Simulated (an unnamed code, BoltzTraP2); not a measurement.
# Band extrema and thermoelectric coefficients of NaCoO2

Aim: where do the bands of NaCoO2 have their extrema, how heavy are electrons and holes, and what Seebeck coefficient follows?

Calculated with the unnamed code; DFT LDA, scalar-relativistic, plane waves, PAW.

## Step 1: Starting point

The structure is trigonal, space group R-3m (No. 166). Conventional cell: a = 2.881 Å, b = 2.881 Å, c = 15.440 Å, α = 90.00°, β = 90.00°, γ = 120.00°. Na has 6 O at 2.30 Å nearest. Nearest to Co lie 6 O at 1.93 Å. O has 3 Co at 1.93 Å and 3 Na at 2.30 Å nearest. Farther neighbours and most contacts between anions are not listed.

## Step 2: A first look on a coarse mesh

A coarse mesh with broad smearing shows cheaply whether there is a gap and how far the cell is from rest. The later settings follow from it.

Contents of input.yaml:

```yaml
crystal:
  lattice:
    - [1.440685, 0.83178, 5.146655]
    - [-1.440685, 0.83178, 5.146655]
    - [0.0, -1.663559, 5.146655]
  atoms:
    - { symbol: Na, position: [1.0, 0.0, 0.0] }
    - { symbol: Co, position: [0.5, 0.5, 0.5] }
    - { symbol: O, position: [0.230593, 0.230593, 0.230593] }
    - { symbol: O, position: [0.769407, 0.769407, 0.769407] }
kpoints:
  mp_grid: { grid: [9, 9, 9] }
hamiltonian:
  xc: lda
scf:
  occupations: { method: gaussian, width: 0.1 }
output:
  forces: true
  stress: true
  eigenvalues: true
```

Started as:

```sh
> dft run input.yaml --threads 2 --pin off --max-ram 5120MiB --backend cpu --events-out ev --progress --plain --runs-dir out
```

Numbers of over 12 decimals in the logs are rounded to 6 here.

The program printed:

```text
basis.fft_grid_basis auto: the FFT boxes are laid along the combinations [[1, 0, -1], [0, 1, -1], [0, 0, 1]] of the cell's own vectors, 2.881, 2.881 and 5.409 Å long. The dense box has 20×20×40 points. Along the cell's own vectors, as sized, it would have 40×40×40, 4.00 times as many. Of the 12 symmetry operations that the crystal satisfies within crystal.symmetry.tolerance (time reversal apart; of a slab, those that [...]
Engine: dft, x86_64-unknown-linux-gnu
Pseudopotentials: kind: paw
Pseudopotential: Na, paw, valence charge 9, recommended cutoff 420 eV (normal), Na.paw
Pseudopotential: Co, paw, valence charge 17, recommended cutoff 420 eV (normal), Co.paw
Pseudopotential: O, paw, valence charge 6, recommended cutoff 420 eV (normal), O.paw
Functional definition: SPW92
  exchange = slater_x
  correlation = pw_c
Crystal: 4 atoms, lattice volume = 37.004 Å³
Basis set: ecut = 420 eV, 701 PW (Γ), FFT grids on a1−a3, a2−a3, a3
Bands: 23, of which v1, the nominal top of the filled ones, is band 19 counted from 1 (18 counted from 0)
Symmetry: 12 space group operations
Space group: R-3m (ITA 166), of the structure as read, at distance tolerance 3.3e-5 Å
k-points: 85 of 729
Non-local potential: Na, projectors of the file, l = 0: 3, l = 1: 2, l = 2: 1
Non-local potential: Co, projectors of the file, l = 0: 3, l = 1: 2, l = 2: 3, l = 3: 1
Non-local potential: O, projectors of the file, l = 0: 2, l = 1: 2, l = 2: 1
PAW form: soft (Blöchl's): semilocal exchange-correlation on the pseudo side does not see the compensation charge
PAW frozen core: Na, regenerated for the run's functional, and the local potential with it (the file was generated under x = pbe(κ = 0.804, μ = 0.219515), c = pbe(β = 0.066725))
PAW frozen core: Co, regenerated for the run's functional, and the local potential with it (the file was generated under x = pbe(κ = 0.804, μ = 0.219515), c = pbe(β = 0.066725))
PAW frozen core: O, regenerated for the run's functional, and the local potential with it (the file was generated under x = pbe(κ = 0.804, μ = 0.219515), c = pbe(β = 0.066725))
PAW one-centre angular grid: Na, 110 points (default); XC on 64 Gauss nodes
PAW one-centre angular grid: Co, 590 points (default); XC on 64 Gauss nodes
PAW one-centre angular grid: O, 110 points (default); XC on 64 Gauss nodes
Initial density: superposition of atomic densities (neutral atoms: chi_scale 0, normalization atom), corrected by the library's trained network
Initial wavefunctions: pseudopotential atomic-orbital guess
Functional: x = slater, c = lda
SCF iter   1: F=—  HF=-7640.518758 eV  |F-HF|=—  |Δ(HF+E_count)|=         —  Δρ=2.40e-2  dr2=1.73e-1  ethr=1.77e-3  ⟨swp⟩=5.4  Hψ=7271  notcnv=0
preconditioner: auto → none  [insulator: Δε(μ)=0.832 eV  Ē_g=14.423 eV  σ=0.100 eV  W_gap=1.00  n_scr=16 (ndim 8)  ℏωp=32.3 eV  f_vac=0.057  D(μ)=0.00/eV (n_scr^D=0)  ε∞_Penn≈6.0]
SCF iter   2: F=—  HF=-7640.542774 eV  |F-HF|=—  |Δ(HF+E_count)|=   2.40e-2  Δρ=4.38e-2  dr2=5.25e-1  ethr=4.56e-4  ⟨swp⟩=2.0  Hψ=3882  notcnv=0  recentre
SCF iter   3: F=—  HF=-7640.484582 eV  |F-HF|=—  |Δ(HF+E_count)|=   5.82e-2  Δρ=1.39e-2  dr2=6.24e-2  ethr=4.56e-4  ⟨swp⟩=2.0  Hψ=3181  notcnv=0
SCF iter   4: F=—  HF=-7640.474199 eV  |F-HF|=—  |Δ(HF+E_count)|=   1.04e-2  Δρ=2.91e-3  dr2=9.52e-4  ethr=1.64e-4  ⟨swp⟩=2.0  Hψ=2805  notcnv=0
SCF iter   5: F=—  HF=-7640.473942 eV  |F-HF|=—  |Δ(HF+E_count)|=   2.58e-4  Δρ=5.07e-4  dr2=2.05e-5  ethr=2.50e-6  ⟨swp⟩=2.4  Hψ=3261  notcnv=0
SCF iter   6: F=—  HF=-7640.473931 eV  |F-HF|=—  |Δ(HF+E_count)|=   1.13e-5  Δρ=2.29e-4  dr2=1.43e-5  ethr=5.39e-8  ⟨swp⟩=2.0  Hψ=3570  notcnv=0
SCF iter   7: F=—  HF=-7640.473929 eV  |F-HF|=—  |Δ(HF+E_count)|=   1.82e-6  Δρ=4.77e-5  dr2=7.49e-7  ethr=3.76e-8  ⟨swp⟩=1.9  Hψ=2062  notcnv=0
SCF iter   8: F=-7640.473929 eV  HF=-7640.473929 eV  |F-HF|=3.28e-9  |Δ(HF+E_count)|=   7.52e-8  Δρ=5.25e-6  dr2=6.67e-9  ethr=2.63e-10  ⟨swp⟩=5.7  Hψ=7796  notcnv=0
SCF 1 converged in 8 iterations: F = -7640.473929 eV  dr2 = 6.67e-9
  greatest PAW one-centre occupation: 1.001 electrons in one spin orbital (limit 2), on the Co atom at site 1 (counted from 0), in its partial waves of l = 1
SCF converged after 8 iterations
Free energy (F): -7640.473929 eV
Harris-Foulkes:  -7640.473929 eV  (|F-HF|=3.28e-9)
Internal energy: -7640.473929 eV  (E = F + TS)
E sigma→0 (E₀):  -7640.473929 eV
Fermi energy:    11.230604 eV
--- Per-component energies (eV) ---
  E_band       = -501.297309
  E_kinetic    = 920.960144
  E_local      = -5385.337424  (includes V_loc(G=0)·N_el)
  E_nonlocal   = 675.972212
  E_hartree    = 2161.694174
  E_xc         = -340.938323
  E_vxc        = -440.961039  (∫ρ·V_xc dr)
  E_paw        = -1987.458292  (= ΣΔE_a)
  E_vpaw       = -595.329746  (= ΣTr[D̂ρ^β])
  E_aug_tail   = 0.004828  (compensation charges beyond the density's cutoff)
  E_ewald      = -3686.124232
  E_core_change = 0.752984  (= ΣΔE_core)
  E_smearing   = -0.000000  (= −TS)
  E_closure    = 0.000000  (closes the sum)
  Σ components = -7640.473929   (vs F -7640.473929, Δ=0.00e0)
--- Forces (eV/Å), atoms counted from 1 ---
  atom   1  Na     0.00000000     0.00000000     0.00000000
  atom   2  Co     0.00000000     0.00000000    -0.00000000
  atom   3  O      0.00000000    -0.00000002    -0.66717426
  atom   4  O     -0.00000000     0.00000002     0.66717426
  max |Σ_I F_I| component: 1.92e-28 eV/Å
--- Stress (GPa, compression-positive) ---
       -7.887333       0.000000       0.000000
        0.000000      -7.887333      -0.000000
        0.000000      -0.000000      -9.891501
  P = ⅓ Tr σ = -8.5554 GPa (-85.554 kbar)
--- Band table (eV; the first three rows and the last of 85) ---
  k-point 0: bands = [... 15 lower, 8.5020, 9.6060, 9.6060, 10.5837, 12.6693, 12.6693, 14.5172, 18.6510]
  k-point 1: bands = [... 15 lower, 8.3558, 9.8028, 9.9338, 10.6313, 12.3430, 12.5902, 15.0519, 19.1583]
  k-point 2: bands = [... 15 lower, 8.3474, 9.8884, 10.2903, 10.6950, 11.8467, 12.4729, 16.2622, 19.9624]
  k-point 84: bands = [... 15 lower, 8.0709, 9.7710, 9.9252, 10.7865, 12.2967, 12.6302, 16.5018, 18.1776]
```

Run time: 0.7 s. Hardware: 2 threads of AMD EPYC 9R45, shared host; peak memory 0.41 GiB.

The column dr2 measures how far the density is from self-consistency, as an energy; F and HF (Harris–Foulkes) agree once it is small.

This run has no spin polarisation, although Co can carry a moment.

Numbers from this step:

* free energy: -7640.4739 eV
* pressure: -8.555 GPa
* energy per atom: -1910.1185 eV
* volume per atom: 9.251 Å³
* VBM k: 0.3333, 0.3333, -0.4444
* CBM k: 0.2222, 0.2222, 0.4444
* gap on the ground-state mesh: 0.8518 eV
* direct gap on the ground-state mesh: 0.8584 eV

Force by atom:

```tsv
atom	x (eV/Å)	y (eV/Å)	z (eV/Å)	size
Na1	0.000	0.000	0.000	0.000
Co2	0.000	0.000	0.000	0.000
O3	0.000	0.000	-0.667	0.667
O4	0.000	0.000	0.667	0.667
```

The cell starts stretched (-8.6 GPa), and the mesh shows a gap of 0.85 eV.

## Step 3: Rough relaxation

The start is far from rest, so a rough relaxation on the coarse mesh comes first.

Changes to input.yaml since step 2:

```diff
@@ -20 +20,6 @@
   eigenvalues: true
+relax:
+  adjacent_minimum: "off"
+  f_tol: 0.05
+  max_steps: 80
+  cell: { stress_tol: 0.5 }
```

The program printed:

```text
[...]
Crystal: 4 atoms, lattice volume = 37.004 Å³
Basis set: ecut = 420 eV, 701 PW (Γ), FFT grids on a1−a3, a2−a3, a3
Bands: 23, of which v1, the nominal top of the filled ones, is band 19 counted from 1 (18 counted from 0)
Symmetry: 12 space group operations
[...]
k-points: 85 of 729
[...]
SCF iter   1: F=—  HF=-7640.518759 eV  |F-HF|=—  |Δ(HF+E_count)|=         —  Δρ=2.40e-2  dr2=1.73e-1  ethr=1.77e-3  ⟨swp⟩=5.4  Hψ=7271  notcnv=0
[...]
SCF iter   8: F=-7640.473929 eV  HF=-7640.473929 eV  |F-HF|=3.29e-9  |Δ(HF+E_count)|=   7.52e-8  Δρ=5.25e-6  dr2=6.69e-9  ethr=2.63e-10  ⟨swp⟩=5.7  Hψ=7798  notcnv=0
SCF 1 converged in 8 iterations: F = -7640.473929 eV  dr2 = 6.69e-9
[...]
relax step   1: F+E_penalty+E_count = -7640.47392877 eV  Δ(F+E_penalty+E_count) = +0.000e0 eV  max|allowed force component| = 6.672e-1 eV/Å  Δτ_max = 0.0000 Å  P = -8.555 GPa  Ω = 37.004 Å³  (8 SCF iters, dr2 threshold 1.00e-7 eV, accepted)
Crystal: 4 atoms, lattice volume = 36.348 Å³
Basis set: ecut = 420 eV, 695 PW (Γ), FFT grids on a1−a3, a2−a3, a3
[...]
iter 1 solved again at ethr=1.12e-5 eV; its pass at ethr=3.10e-3 eV (dr2=4.25e-3 eV) is discarded
[...]
SCF iter   6: F=-7640.516681 eV  HF=-7640.516681 eV  |F-HF|=1.14e-7  |Δ(HF+E_count)|=   5.79e-8  Δρ=4.34e-5  dr2=2.62e-7  ethr=1.05e-9  ⟨swp⟩=5.8  Hψ=8717  notcnv=0
SCF 2 converged in 6 iterations: F = -7640.516681 eV  dr2 = 2.62e-7
relax step   2: F+E_penalty+E_count = -7640.51668112 eV  Δ(F+E_penalty+E_count) = -4.275e-2 eV  max|allowed force component| = 3.264e-1 eV/Å  Δτ_max = 0.0095 Å  P = -4.778 GPa  Ω = 36.348 Å³  energy of the carried Pulay correction = +4.105e-3 eV  (6 SCF iters, dr2 threshold 4.00e-7 eV, accepted)
Crystal: 4 atoms, lattice volume = 35.559 Å³
Basis set: ecut = 420 eV, 689 PW (Γ), FFT grids on a1−a3, a2−a3, a3
[...]
SCF iter   6: F=-7640.535367 eV  HF=-7640.535367 eV  |F-HF|=1.86e-7  |Δ(HF+E_count)|=   2.22e-7  Δρ=4.72e-5  dr2=3.45e-7  ethr=1.05e-9  ⟨swp⟩=3.5  Hψ=7937  notcnv=0
SCF 3 converged in 6 iterations: F = -7640.535367 eV  dr2 = 3.45e-7
relax step   3: F+E_penalty+E_count = -7640.53536688 eV  Δ(F+E_penalty+E_count) = -1.869e-2 eV  max|allowed force component| = 2.514e-2 eV/Å  Δτ_max = 0.0077 Å  P = +0.283 GPa  Ω = 35.559 Å³  energy of the carried Pulay correction = +9.140e-3 eV  (6 SCF iters, dr2 threshold 4.00e-7 eV, accepted)
[...]
SCF iter   6: F=-7640.527791 eV  HF=-7640.527791 eV  |F-HF|=4.76e-10  |Δ(HF+E_count)|=  2.88e-10  Δρ=2.34e-6  dr2=1.16e-9  ethr=1.05e-11  ⟨swp⟩=4.0  Hψ=6445  notcnv=0
SCF 4 converged in 6 iterations: F = -7640.527791 eV  dr2 = 1.16e-9
relax step   4: F+E_penalty+E_count = -7640.52779118 eV  Δ(F+E_penalty+E_count) = +7.576e-3 eV  max|allowed force component| = 2.656e-2 eV/Å  Δτ_max = 0.0000 Å  P = -0.055 GPa  Ω = 35.559 Å³  stress off target by 1.53e-1 GPa  SCF on the basis re-selected at this cell (its energy is not comparable with the rows above)  (6 SCF iters)
basis re-selected at this cell: Δ(F+E_penalty+E_count) = +7.576e-3 eV, ΔP = -0.338 GPa vs the last step (what re-selecting the basis moved, of the pressure what is left beyond the Pulay correction that the steps carried, after the strain that the cell walked since its last selection, with what the two solves' SCF thresholds leave and, on support functions, any second-order correction that the steps lacked; it is no measure of the basis error at this ecutwfc). The dense FFT grid was sized anew with the basis: this SCF ran on 20×20×36 points, the steps before it on 20×20×40, so part of this shift can come from that change (see relax.cell in the input reference). [rest of the remark cut]
SCF converged after 6 iterations
Free energy (F): -7640.527791 eV
[...]
Internal energy: -7640.527791 eV  (E = F + TS)
E sigma→0 (E₀):  -7640.527791 eV
Fermi energy:    12.011364 eV
[...]
--- Forces (eV/Å), atoms counted from 1 ---
  atom   1  Na     0.00000000    -0.00000000    -0.00000000
  atom   2  Co    -0.00000000     0.00000000    -0.00000000
  atom   3  O      0.00000000     0.00000000     0.02655740
  atom   4  O     -0.00000000    -0.00000000    -0.02655740
  max |Σ_I F_I| component: 9.25e-18 eV/Å
--- Stress (GPa, compression-positive) ---
       -0.005836       0.000000       0.000000
        0.000000      -0.005836      -0.000000
        0.000000      -0.000000      -0.152812
  P = ⅓ Tr σ = -0.0548 GPa (-0.548 kbar)
--- Band table (eV; the first three rows and the last of 85) ---
  k-point 0: bands = [... 15 lower, 9.0648, 10.2111, 10.2111, 11.3595, 13.5583, 13.5583, 15.4393, 19.4969]
  k-point 1: bands = [... 15 lower, 8.9896, 10.4438, 10.5629, 11.3961, 13.2084, 13.4694, 15.9603, 19.9970]
  k-point 2: bands = [... 15 lower, 8.9968, 10.5762, 10.9376, 11.4205, 12.6636, 13.3362, 17.1516, 20.7645]
  k-point 84: bands = [... 15 lower, 8.6028, 10.4016, 10.5537, 11.5443, 13.1711, 13.5130, 17.3670, 19.2946]
--- Relaxed structure (3 steps of the walk, 3 accepted, 1 SCFs on fresh bases) ---
  F+E_penalty+E_count = -7640.52779118 eV   max|allowed force component| = 2.656e-2 eV/Å   (the final SCF, on the basis selected at the relaxed cell)
  cell:  # Å, volume = 35.5591 Å³
    - [1.428878, 0.824964, 5.027701]
    - [-1.428878, 0.824964, 5.027701]
    - [0, -1.649927, 5.027701]
  atoms:
    - { symbol: Na, position: [1.0, 5.551115123125783e-17, 0.0] }
    - { symbol: Co, position: [0.5, 0.5, 0.5] }
    - { symbol: O, position: [0.229480, 0.229480, 0.229480] }
    - { symbol: O, position: [0.770520, 0.770520, 0.770520] }
```

Wall time 2.8 s (2 threads); peak memory 0.45 GiB.

Relaxation path:

```tsv
step	energy less that of the first step (eV)	largest force component (eV/Å)	pressure (GPa)	volume (Å³)
1	0.0000	0.6672	-8.56	37.00
2	-0.0428	0.3264	-4.78	36.35
3	-0.0614	0.0251	0.28	35.56
4*	-0.0539	0.0266	-0.05	35.56
```

Relaxation steps marked * repeat the geometry before them on a plane-wave basis chosen anew for their cell, so energy and pressure can jump there.

Forces are held to the 12 operations that the run works with; a distortion that breaks them can't arise in this run.

```tsv
conventional cell, symmetrised	before	after	change
a (Å)	2.881	2.858	-0.8 %
b (Å)	2.881	2.858	-0.8 %
c (Å)	15.440	15.083	-2.3 %
volume (Å³/atom)	9.25	8.89	-3.9 %
```

The atoms that moved most (Å, as changes of fractional coordinates times the final cell):

```tsv
atom	dx	dy	dz	length
O4	0.000	0.000	0.017	0.017
O3	0.000	0.000	-0.017	0.017
```

This step gave:

* free energy: -7640.5278 eV
* pressure: -0.05483 GPa
* energy per atom: -1910.1319 eV
* volume per atom: 8.890 Å³
* VBM k: 0.4444, 0.4444, -0.4444
* gap on the ground-state mesh: 0.9290 eV
* direct gap on the ground-state mesh: 0.9627 eV

The relaxation ends with a largest force component of 0.027 eV/Å and a pressure of -0.05 GPa.

(Continued in part 2 of 3.)

[Launcher and loader lines and one remark on files are left out of these logs.]

[Logs are printed without paths, hosts, clocks, repeated set-up lines and the standing remarks that a program may print on its own settings, such as how far it seeks lower states.]

[Hosts, paths, dates, database ids (printed as entryN), source tags and the programs' standing remarks are cut or masked in the printed files.]
